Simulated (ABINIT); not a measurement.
# Ca2Si (Fm-3m): a self-consistent loop beyond G0W0, cycle by cycle

Aim: iterate the self-energy on Ca2Si (Fm-3m) and follow the gap from cycle to cycle.

Calculated with ABINIT 10.8.3; LDA and many-body steps on it, plane waves.

### Step 1. Starting point

The structure is cubic, space group Fm-3m (No. 225). The conventional cell has a = 7.170 Å, b = 7.170 Å, c = 7.170 Å, α = 90.00°, β = 90.00°, γ = 90.00°. Ca has 4 Si at 3.10 Å nearest. Nearest to Si lie 8 Ca at 3.10 Å. Farther neighbours are not listed.

The cell and positions are those that the Materials Project relaxed with its own functionals (PBE, PBE+U or r2SCAN), kept fixed.

### Step 2. Empty states on the mesh, 2×2×2 mesh, 79 bands

This step: ABINIT 10.8.3; DFT, LDA, plane waves, norm-conserving pseudopotentials.

The sums over transitions need many empty states on a uniform mesh; this step solves for them.

Input file run.abi:

```
acell 3*1.0 Angstrom
rprim 
  -0.000000000000 3.585232820000 3.585232820000
  3.585232820000 -0.000000000000 3.585232820000
  3.585232820000 3.585232820000 -0.000000000000
ntypat 2
znucl 20 14
natom 3
typat 1 1 2
xred 
  0.750000000000 0.750000000000 0.750000000000
  0.250000000000 0.250000000000 0.250000000000
  0.000000000000 0.000000000000 0.000000000000
pp_dirpath "pseudos"
pseudos "Ca.upf, Si.upf"
ecut 30
ngkpt 2 2 2
nshiftk 1
shiftk 0 0 0
kptopt 1
chksymbreak 0
iscf -2
irdden 1
istwfk *1
nband 79
nbdbuf 6
tolwfr 1e-09
nstep 60
prtvol 0
indata_prefix "in"
outdata_prefix "out"
tmpdata_prefix "tmp"
```

On the command line:

```sh
> OMP_NUM_THREADS=1 mpirun -n 4 abinit run.abi > log
```

Numbers of over 12 decimals in the logs are rounded to 6 here.

The program printed:

```text
.Version 10.8.3 of ABINIT. v10.8.2 released Aug 2026.

 Symmetries : space group Fm -3 m (#225); Bravais cF (face-center cubic)
[... echo of the input left out ...]
== DATASET  1 ==================================================================
-   mpi_nproc: 4, omp_nthreads: 1 (-1 if OMP is not activated)
-    --> not optimal distribution: autoparal keyword recommended in input file <--

--- !DatasetInfo
iteration_state: {dtset: 1, }
dimensions: {natom: 3, nkpt: 3, mband: 79, nsppol: 1, nspinor: 1, nspden: 1, mpw: 4910, }
cutoff_energies: {ecut:  30.0, pawecutdg:  -1.0, }
[...]
1.08840    1.09514    1.09514    1.09514    1.13280    1.20363    1.20363    1.20363
   1.23336    1.23336    1.23336    1.29885    1.29885    1.29885    1.35709    1.35709
   1.38327    1.38327    1.38327    1.46554    1.55713    1.55714    1.62735
 prteigrs : prtvol=0 or 1, do not print more k-points.

== END DATASET(S) ==============================================================
================================================================================

 -outvars: echo values of variables after computation  --------
            nband          79
             nkpt           3
          spgroup         225
 [... the other variables as echoed above ...]

 Calculation completed.
```

Elapsed: 18 s, on 4 MPI ranks of Arm Neoverse N1, shared host; peak memory 0.29 GiB; 72 s of CPU time.

This step gave:

- gap: 0.5089 eV
- k of the valence top: 0.5, 0.5, 0
- k of the conduction bottom: 0.5, 0.5, 0
- least direct gap: 0.5089 eV
- k points computed: 3
- lowest point of the top converged band, above the valence top: 34.10 eV

On this mesh the gap is 0.509 eV.

The density comes from a self-consistent run that is not shown.

### Step 3. Screening, 2×2×2 mesh, 73 bands, screening to 106.1 eV

The RPA dielectric matrix is built and inverted for each q.

This step: RPA screening on LDA, plane waves, norm-conserving pseudopotentials.

Changes to run.abi since step 2:

```diff
@@ -21,10 +21,11 @@
 chksymbreak 0
-iscf -2
-irdden 1
 istwfk *1
-nband 79
-nbdbuf 6
-tolwfr 1e-09
-nstep 60
-prtvol 0
+occopt 1
+irdwfk 1
+optdriver 3
+nband 73
+ecuteps 3.9
+inclvkb 2
+awtr 1
+symchi 1
 indata_prefix "in"
```

The program printed:

```text
.Version 10.8.3 of ABINIT. v10.8.2 released Aug 2026.

 Symmetries : space group Fm -3 m (#225); Bravais cF (face-center cubic)
[... echo of the input left out ...]
== DATASET  1 ==================================================================
-   mpi_nproc: 4, omp_nthreads: 1 (-1 if OMP is not activated)

--- !DatasetInfo
iteration_state: {dtset: 1, }
dimensions: {natom: 3, nkpt: 3, mband: 73, nsppol: 1, nspinor: 1, nspden: 1, mpw: 4910, }
cutoff_energies: {ecut:  30.0, pawecutdg:  -1.0, }
electrons: {nelect:   2.40000000E+01, charge:   0.00000000E+00, occopt:   1.00000000E+00, tsmear:   1.00000000E-02, }

 SCREENING: Calculation of the susceptibility and dielectric matrices

 Based on a program developped by R.W. Godby, V. Olevano, G. Onida, and L. Reining.
 Incorporated in ABINIT by V. Olevano, G.-M. Rignanese, and M. Torrent.
.Using double precision arithmetic ; gwpc =  8

[... cell and pseudopotentials left out ...]
--------------------------------------------------------------------------------

 ==== K-mesh for the wavefunctions ====
 Number of points in the irreducible wedge :     3
[... list of points left out ...]
 Together with 48 symmetry operations and time-reversal symmetry
 yields     8 points in the full Brillouin Zone.

 ==== Q-mesh for the screening function ====
 Number of points in the irreducible wedge :     3
[... list of points left out ...]
 Together with 48 symmetry operations and time-reversal symmetry
 yields     8 points in the full Brillouin Zone.

 setmesh: FFT mesh size selected  =    32x   32x   32
          total number of points  =        32768

 vcoul_init : cutoff-mode = AUXILIARY_FUNCTION
 q-points for optical limit:   1
     1)      0.000010    0.000020    0.000030

- screening: taking advantage of time-reversal symmetry
- Maximum band index for partially occupied states nbvw = 12
- Remaining bands to be divided among processors   nbcw = 61
- Number of bands treated by each node ~15

 Number of electrons calculated from density =   24.0000; Expected =   24.0000
 average of density, n =  0.038586
 r_s =    1.8358
 omega_plasma =   18.9484 [eV]

 calculating chi0 at frequencies [eV] :
  1    0.000000E+00    0.000000E+00
  2    0.000000E+00    1.894837E+01

--------------------------------------------------------------------------------
  q-point number  1        q = ( 0.000000, 0.000000, 0.000000) [r.l.u.]
--------------------------------------------------------------------------------
[... chi0 elements left out ...]
 For q-point:  0.000010 0.000020 0.000030
  dielectric constant =  68.4336
  dielectric constant without local fields =  90.5864

  Average fulfillment of the sum rule on Im[epsilon] for q-point    1 :     58.82  [%]
[... wings left out ...]
  q-point number  2        q = ( 0.500000, 0.000000, 0.000000) [r.l.u.]
--------------------------------------------------------------------------------
[... chi0 elements left out ...]
  Average fulfillment of the sum rule on Im[epsilon] for q-point    2 :     65.09  [%]

 [... 1 further q-points ...]
```

Run time: 7.4 s. Hardware: 4 MPI ranks; peak memory 0.57 GiB.

This step gave:

```
ε∞ with local fields, on this mesh, along the program's q direction : 68.43
the same without local fields                                       : 90.59
plasma frequency                                                    : 18.95 eV
plane waves in the screening matrix                                 : 259
```

Local fields lower ε∞ by 24 %. On a Γ-centred mesh this coarse the value itself is usually too large, while a short band sum pulls it down.

### Step 4. G0W0

The self-energy is evaluated for the states that the input lists, and the levels follow from it, in one-shot runs by the linearised quasiparticle equation.

This step: G0W0 on LDA, plane waves, norm-conserving pseudopotentials.

Changes to run.abi since step 3:

```diff
@@ -24,8 +24,17 @@
 irdwfk 1
-optdriver 3
+optdriver 4
 nband 73
+gwcalctyp 0
+ecutsigx 30
+symsigma 1
+nkptgw 2
+kptgw 
+  0.5000000000 0.5000000000 0.0000000000
+  0.0000000000 0.0000000000 0.0000000000
+bdgw 
+  11 14
+  10 15
 ecuteps 3.9
-inclvkb 2
-awtr 1
-symchi 1
+irdscr 1
+ppmodel 1
 indata_prefix "in"
```

The program printed:

```text
.Version 10.8.3 of ABINIT. v10.8.2 released Aug 2026.

 Symmetries : space group Fm -3 m (#225); Bravais cF (face-center cubic)
[... echo of the input left out ...]
== DATASET  1 ==================================================================
-   mpi_nproc: 4, omp_nthreads: 1 (-1 if OMP is not activated)

--- !DatasetInfo
iteration_state: {dtset: 1, }
dimensions: {natom: 3, nkpt: 3, mband: 73, nsppol: 1, nspinor: 1, nspden: 1, mpw: 4910, }
cutoff_energies: {ecut:  30.0, pawecutdg:  -1.0, }
electrons: {nelect:   2.40000000E+01, charge:   0.00000000E+00, occopt:   1.00000000E+00, tsmear:   1.00000000E-02, }

 SIGMA: Calculation of the GW corrections

 Based on a program developped by R.W. Godby, V. Olevano, G. Onida, and L. Reining.
 Incorporated in ABINIT by V. Olevano, G.-M. Rignanese, and M. Torrent.
.Using double precision arithmetic ; gwpc =  8

[... cell and pseudopotentials left out ...]
--------------------------------------------------------------------------------

 ==== K-mesh for the wavefunctions ====
 Number of points in the irreducible wedge :     3
[... list of points left out ...]
 Together with 48 symmetry operations and time-reversal symmetry
 yields     8 points in the full Brillouin Zone.

 ==== Q-mesh for screening function ====
 Number of points in the irreducible wedge :     3
[... list of points left out ...]
 Together with 48 symmetry operations and time-reversal symmetry
 yields     8 points in the full Brillouin Zone.

 vcoul_init : cutoff-mode = AUXILIARY_FUNCTION
 q-points for optical limit:   1
     1)      0.000010    0.000020    0.000030
 setmesh: FFT mesh size selected  =    48x   48x   48
          total number of points  =       110592

 Number of electrons calculated from density =   24.0000; Expected =   24.0000
 average of density, n =  0.038586
 r_s =    1.8358
 omega_plasma =   18.9484 [eV]

 === KS Band Gaps ===
  >>>> For spin  1
   Minimum direct gap =   0.5088 [eV], located at k-point      :   0.5000  0.5000  0.0000
   Fundamental gap    =   0.5088 [eV], Top of valence bands at :   0.5000  0.5000  0.0000
                                       Bottom of conduction at :   0.5000  0.5000  0.0000
 SIGMA fundamental parameters:
 PLASMON POLE MODEL  1
 number of plane-waves for SigmaX                 4909
 number of plane-waves for SigmaC and W            259
 number of plane-waves for wavefunctions          4909
 number of bands                                    73
 number of independent spin polarizations            1
 number of spinorial components                      1
 number of k-points in IBZ                           3
 number of q-points in IBZ                           3
 number of symmetry operations                      48
 number of k-points in BZ                            8
 number of q-points in BZ                            8
 number of frequencies for dSigma/dE                 9
 frequency step for dSigma/dE [eV]                0.25
 number of omega for Sigma on real axis              0
 max omega for Sigma on real axis  [eV]           0.00
 zcut for avoiding poles [eV]                     0.10

 EPSILON^-1 parameters (SCR file):
 dimension of the eps^-1 matrix on file            259
 dimension of the eps^-1 matrix used               259
 number of plane-waves for wavefunctions          4909
 number of bands                                    73
 number of q-points in IBZ                           3
 number of frequencies                               2
 number of real frequencies                          1
 number of imag frequencies                          1

 matrix elements of self-energy operator (all in [eV])

 Perturbative Calculation

--- !SelfEnergy_ee
iteration_state: {dtset: 1, }
kpoint     : [   0.500,    0.500,    0.000, ]
spin       : 1
KS_gap     :    0.509
QP_gap     :    1.096
Delta_QP_KS:    0.588
data: !SigmaeeData |
     Band     E0 <VxcDFT>   SigX SigC(E0)      Z dSigC/dE  Sig(E)    E-E0       E
       11   3.544  -9.945 -11.419   1.408   0.750  -0.333  -9.995  -0.050   3.494
       12   3.544  -9.945 -11.419   1.408   0.750  -0.333  -9.995  -0.050   3.494
       13   4.053  -8.148  -3.922  -3.531   0.774  -0.292  -7.610   0.537   4.591
       14   5.109 -10.552  -5.178  -3.981   0.763  -0.310  -9.489   1.063   6.172

--- !SelfEnergy_ee
iteration_state: {dtset: 1, }
kpoint     : [   0.000,    0.000,    0.000, ]
spin       : 1
KS_gap     :    2.037
QP_gap     :    2.148
Delta_QP_KS:    0.112
data: !SigmaeeData |
     Band     E0 <VxcDFT>   SigX SigC(E0)      Z dSigC/dE  Sig(E)    E-E0       E
       10   3.150 -10.302 -11.207   1.220   0.749  -0.335 -10.066   0.236   3.386
       11   3.150 -10.302 -11.207   1.220   0.749  -0.335 -10.066   0.236   3.386
       12   3.150 -10.302 -11.207   1.220   0.749  -0.335 -10.066   0.236   3.386
       13   5.187  -8.012  -3.754  -3.806   0.769  -0.301  -7.665   0.347   5.534
       14   5.307 -11.657  -5.687  -4.182   0.758  -0.319 -10.302   1.355   6.663
       15   5.307 -11.657  -5.687  -4.182   0.758  -0.319 -10.302   1.355   6.663

== END DATASET(S) ==============================================================
================================================================================

 -outvars: echo values of variables after computation  --------
           etotal      0.0000000000E+00
            nband          73
             nkpt           3
          spgroup         225
 [... the other variables as echoed above ...]

 Calculation completed.
```

The job ended after 7.7 s (4 MPI ranks; peak memory 0.61 GiB).

This step gave:

| Quantity | Value |
| --- | --- |
| G0W0 gap on the points computed | 1.097 eV |
| starting gap on the mesh | 0.5089 eV |
| k of the valence top | 0.5, 0.5, 0 |
| k of the conduction bottom | 0.5, 0.5, 0 |
| Z at the valence top | 0.75 |
| Z at the conduction bottom | 0.774 |
| least direct G0W0 gap on the computed points | 1.097 eV |

The gap on the mesh goes from 0.51 eV to 1.10 eV, a correction of +0.59 eV.

### Step 5. evGW0, cycle 1

This step: evGW0 on LDA, plane waves, norm-conserving pseudopotentials.

Changes to run.abi since step 4:

```diff
@@ -26,12 +26,14 @@
 nband 73
-gwcalctyp 0
+gwcalctyp 10
 ecutsigx 30
 symsigma 1
-nkptgw 2
+nkptgw 3
 kptgw 
+  0.0000000000 0.0000000000 0.0000000000
+  0.5000000000 0.0000000000 0.0000000000
   0.5000000000 0.5000000000 0.0000000000
-  0.0000000000 0.0000000000 0.0000000000
 bdgw 
-  11 14
-  10 15
+  9 21
+  9 21
+  9 21
 ecuteps 3.9
```

The program printed:

```text
.Version 10.8.3 of ABINIT. v10.8.2 released Aug 2026.

 Symmetries : space group Fm -3 m (#225); Bravais cF (face-center cubic)
[... echo of the input left out ...]
== DATASET  1 ==================================================================
-   mpi_nproc: 4, omp_nthreads: 1 (-1 if OMP is not activated)

--- !DatasetInfo
iteration_state: {dtset: 1, }
dimensions: {natom: 3, nkpt: 3, mband: 73, nsppol: 1, nspinor: 1, nspden: 1, mpw: 4910, }
cutoff_energies: {ecut:  30.0, pawecutdg:  -1.0, }
electrons: {nelect:   2.40000000E+01, charge:   0.00000000E+00, occopt:   1.00000000E+00, tsmear:   1.00000000E-02, }

 SIGMA: Calculation of the GW corrections

 Based on a program developped by R.W. Godby, V. Olevano, G. Onida, and L. Reining.
 Incorporated in ABINIT by V. Olevano, G.-M. Rignanese, and M. Torrent.
.Using double precision arithmetic ; gwpc =  8

[... cell and pseudopotentials left out ...]
--------------------------------------------------------------------------------

 ==== K-mesh for the wavefunctions ====
 Number of points in the irreducible wedge :     3
[... list of points left out ...]
 Together with 48 symmetry operations and time-reversal symmetry
 yields     8 points in the full Brillouin Zone.

 ==== Q-mesh for screening function ====
 Number of points in the irreducible wedge :     3
[... list of points left out ...]
 Together with 48 symmetry operations and time-reversal symmetry
 yields     8 points in the full Brillouin Zone.

 vcoul_init : cutoff-mode = AUXILIARY_FUNCTION
 q-points for optical limit:   1
     1)      0.000010    0.000020    0.000030
 setmesh: FFT mesh size selected  =    48x   48x   48
          total number of points  =       110592

 Number of electrons calculated from density =   24.0000; Expected =   24.0000
[...]
--- !SelfEnergy_ee
iteration_state: {dtset: 1, }
kpoint     : [   0.500,    0.000,    0.000, ]
spin       : 1
KS_gap     :    2.418
QP_gap     :    3.345
Delta_QP_KS:    0.928
data: !SigmaeeData |
     Band     E_DFT   <VxcDFT>   E(N-1)  <Hhartree>   SigX  SigC[E(N-1)]    Z     dSigC/dE  Sig[E(N)]  DeltaE  E(N)_pert E(N)_diago
[...]
--- !SelfEnergy_ee
iteration_state: {dtset: 1, }
kpoint     : [   0.500,    0.500,    0.000, ]
spin       : 1
KS_gap     :    0.509
QP_gap     :    1.096
Delta_QP_KS:    0.588
data: !SigmaeeData |
     Band     E_DFT   <VxcDFT>   E(N-1)  <Hhartree>   SigX  SigC[E(N-1)]    Z     dSigC/dE  Sig[E(N)]  DeltaE  E(N)_pert E(N)_diago
[...]
20     8.864   -16.187     8.864    25.052    -8.119    -5.166     0.722    -0.385   -14.092     2.096    10.960    11.767
       21     9.228   -15.350     9.228    24.579    -7.581    -5.208     0.723    -0.384   -13.500     1.851    11.079    11.789

 New Fermi energy :        1.546954E-01 Ha ,    4.209476E+00 eV

 === QP Band Gaps ===
  >>>> For spin  1
   Minimum direct gap =   1.2703 [eV], located at k-point      :   0.5000  0.5000  0.0000
   Fundamental gap    =   1.0768 [eV], Top of valence bands at :   0.5000  0.0000  0.0000
                                       Bottom of conduction at :   0.5000  0.5000  0.0000

 writing QP data on file : out_QPS

 Convergence of QP corrections
 >>>>> For spin  1 <<<<<
.  kptgw no:  1; Maximum DeltaE = (   0.000   0.000) for band index:  6
.  kptgw no:  2; Maximum DeltaE = (   1.079   0.000) for band index: 13
.  kptgw no:  3; Maximum DeltaE = (  -0.050  -0.000) for band index: 12

== END DATASET(S) ==============================================================
================================================================================

 -outvars: echo values of variables after computation  --------
           etotal      0.0000000000E+00
            nband          73
             nkpt           3
          spgroup         225
 [... the other variables as echoed above ...]

 Calculation completed.
```

Run time: 20 s. Hardware: 4 MPI ranks; peak memory 0.73 GiB.

Numbers from this step:

* quasiparticle gap on the points computed: 1.077 eV
* gap of the density functional on the mesh: 0.5089 eV
* k of the valence top: 0.5, 0, 0
* k of the conduction bottom: 0.5, 0.5, 0
* Z at the valence top: 0.75
* Z at the conduction bottom: 0.774
* least direct quasiparticle gap on the computed points: 1.27 eV

Against G0W0 in ABINIT (2×2×2 mesh, 73 bands, screening to 106.1 eV, Godby-Needs plasmon pole), the gap moves by −0.020 eV. This first cycle still uses the starting levels; it takes the full correction, at all points of the mesh, and its linearised value is 0.970 eV, which differs from the one-shot value, so the two runs differ in points or set-up as well.

### Step 6. evGW0, cycle 2

The corrected levels of the last cycle go back in.

Changes to run.abi since step 5:

```diff
@@ -41,2 +41,3 @@
 ppmodel 1
+irdqps 1
 indata_prefix "in"
```

The program printed:

```text
.Version 10.8.3 of ABINIT. v10.8.2 released Aug 2026.

 Symmetries : space group Fm -3 m (#225); Bravais cF (face-center cubic)
[... echo of the input left out ...]
== DATASET  1 ==================================================================
-   mpi_nproc: 4, omp_nthreads: 1 (-1 if OMP is not activated)

--- !DatasetInfo
iteration_state: {dtset: 1, }
dimensions: {natom: 3, nkpt: 3, mband: 73, nsppol: 1, nspinor: 1, nspden: 1, mpw: 4910, }
cutoff_energies: {ecut:  30.0, pawecutdg:  -1.0, }
[...]
Convergence of QP corrections
 >>>>> For spin  1 <<<<<
.  kptgw no:  1; Maximum DeltaE = (   0.000   0.000) for band index:  1
.  kptgw no:  2; Maximum DeltaE = (  -0.031  -0.000) for band index: 13
.  kptgw no:  3; Maximum DeltaE = (   0.065   0.000) for band index: 12

== END DATASET(S) ==============================================================
================================================================================

 -outvars: echo values of variables after computation  --------
           etotal      0.0000000000E+00
            nband          73
             nkpt           3
          spgroup         225
 [... the other variables as echoed above ...]

 Calculation completed.
```

The job ended after 20 s (4 MPI ranks; peak memory 0.73 GiB).

This step gave:

| Quantity | Value |
| --- | --- |
| quasiparticle gap on the points computed | 1.032 eV |
| gap of the density functional on the mesh | 0.5089 eV |
| k of the valence top | 0.5, 0, 0 |
| k of the conduction bottom | 0.5, 0.5, 0 |
| least direct quasiparticle gap on the computed points | 1.187 eV |

Against the cycle before, the gap moves by −0.045 eV.

(Part 1 of 2 ends here.)

[Paths, hosts, dates, memory and timing lines, banners, echoed tables and standing remarks are left out of the program output.]

[Logs are printed without paths, hosts, clocks, repeated set-up lines and the standing remarks that a program may print on its own settings, such as how far it seeks lower states.]

[Runs of the session that timed out or met a known fault of the program may be left out.]

[Hosts, paths, dates, database ids (printed as entryN), source tags and the programs' standing remarks are cut or masked in the printed files.]

[G0W0 gaps are taken among the corrected bands and points alone; a level outside them can change the order at an edge.]

[Where the unnamed code stands beside ABINIT at settings called matched, ABINIT's density can come from a denser mesh and the files from another edition; pairs whose starting gaps differed by over 0.03 eV were left out, so agreement reads better than it is.]
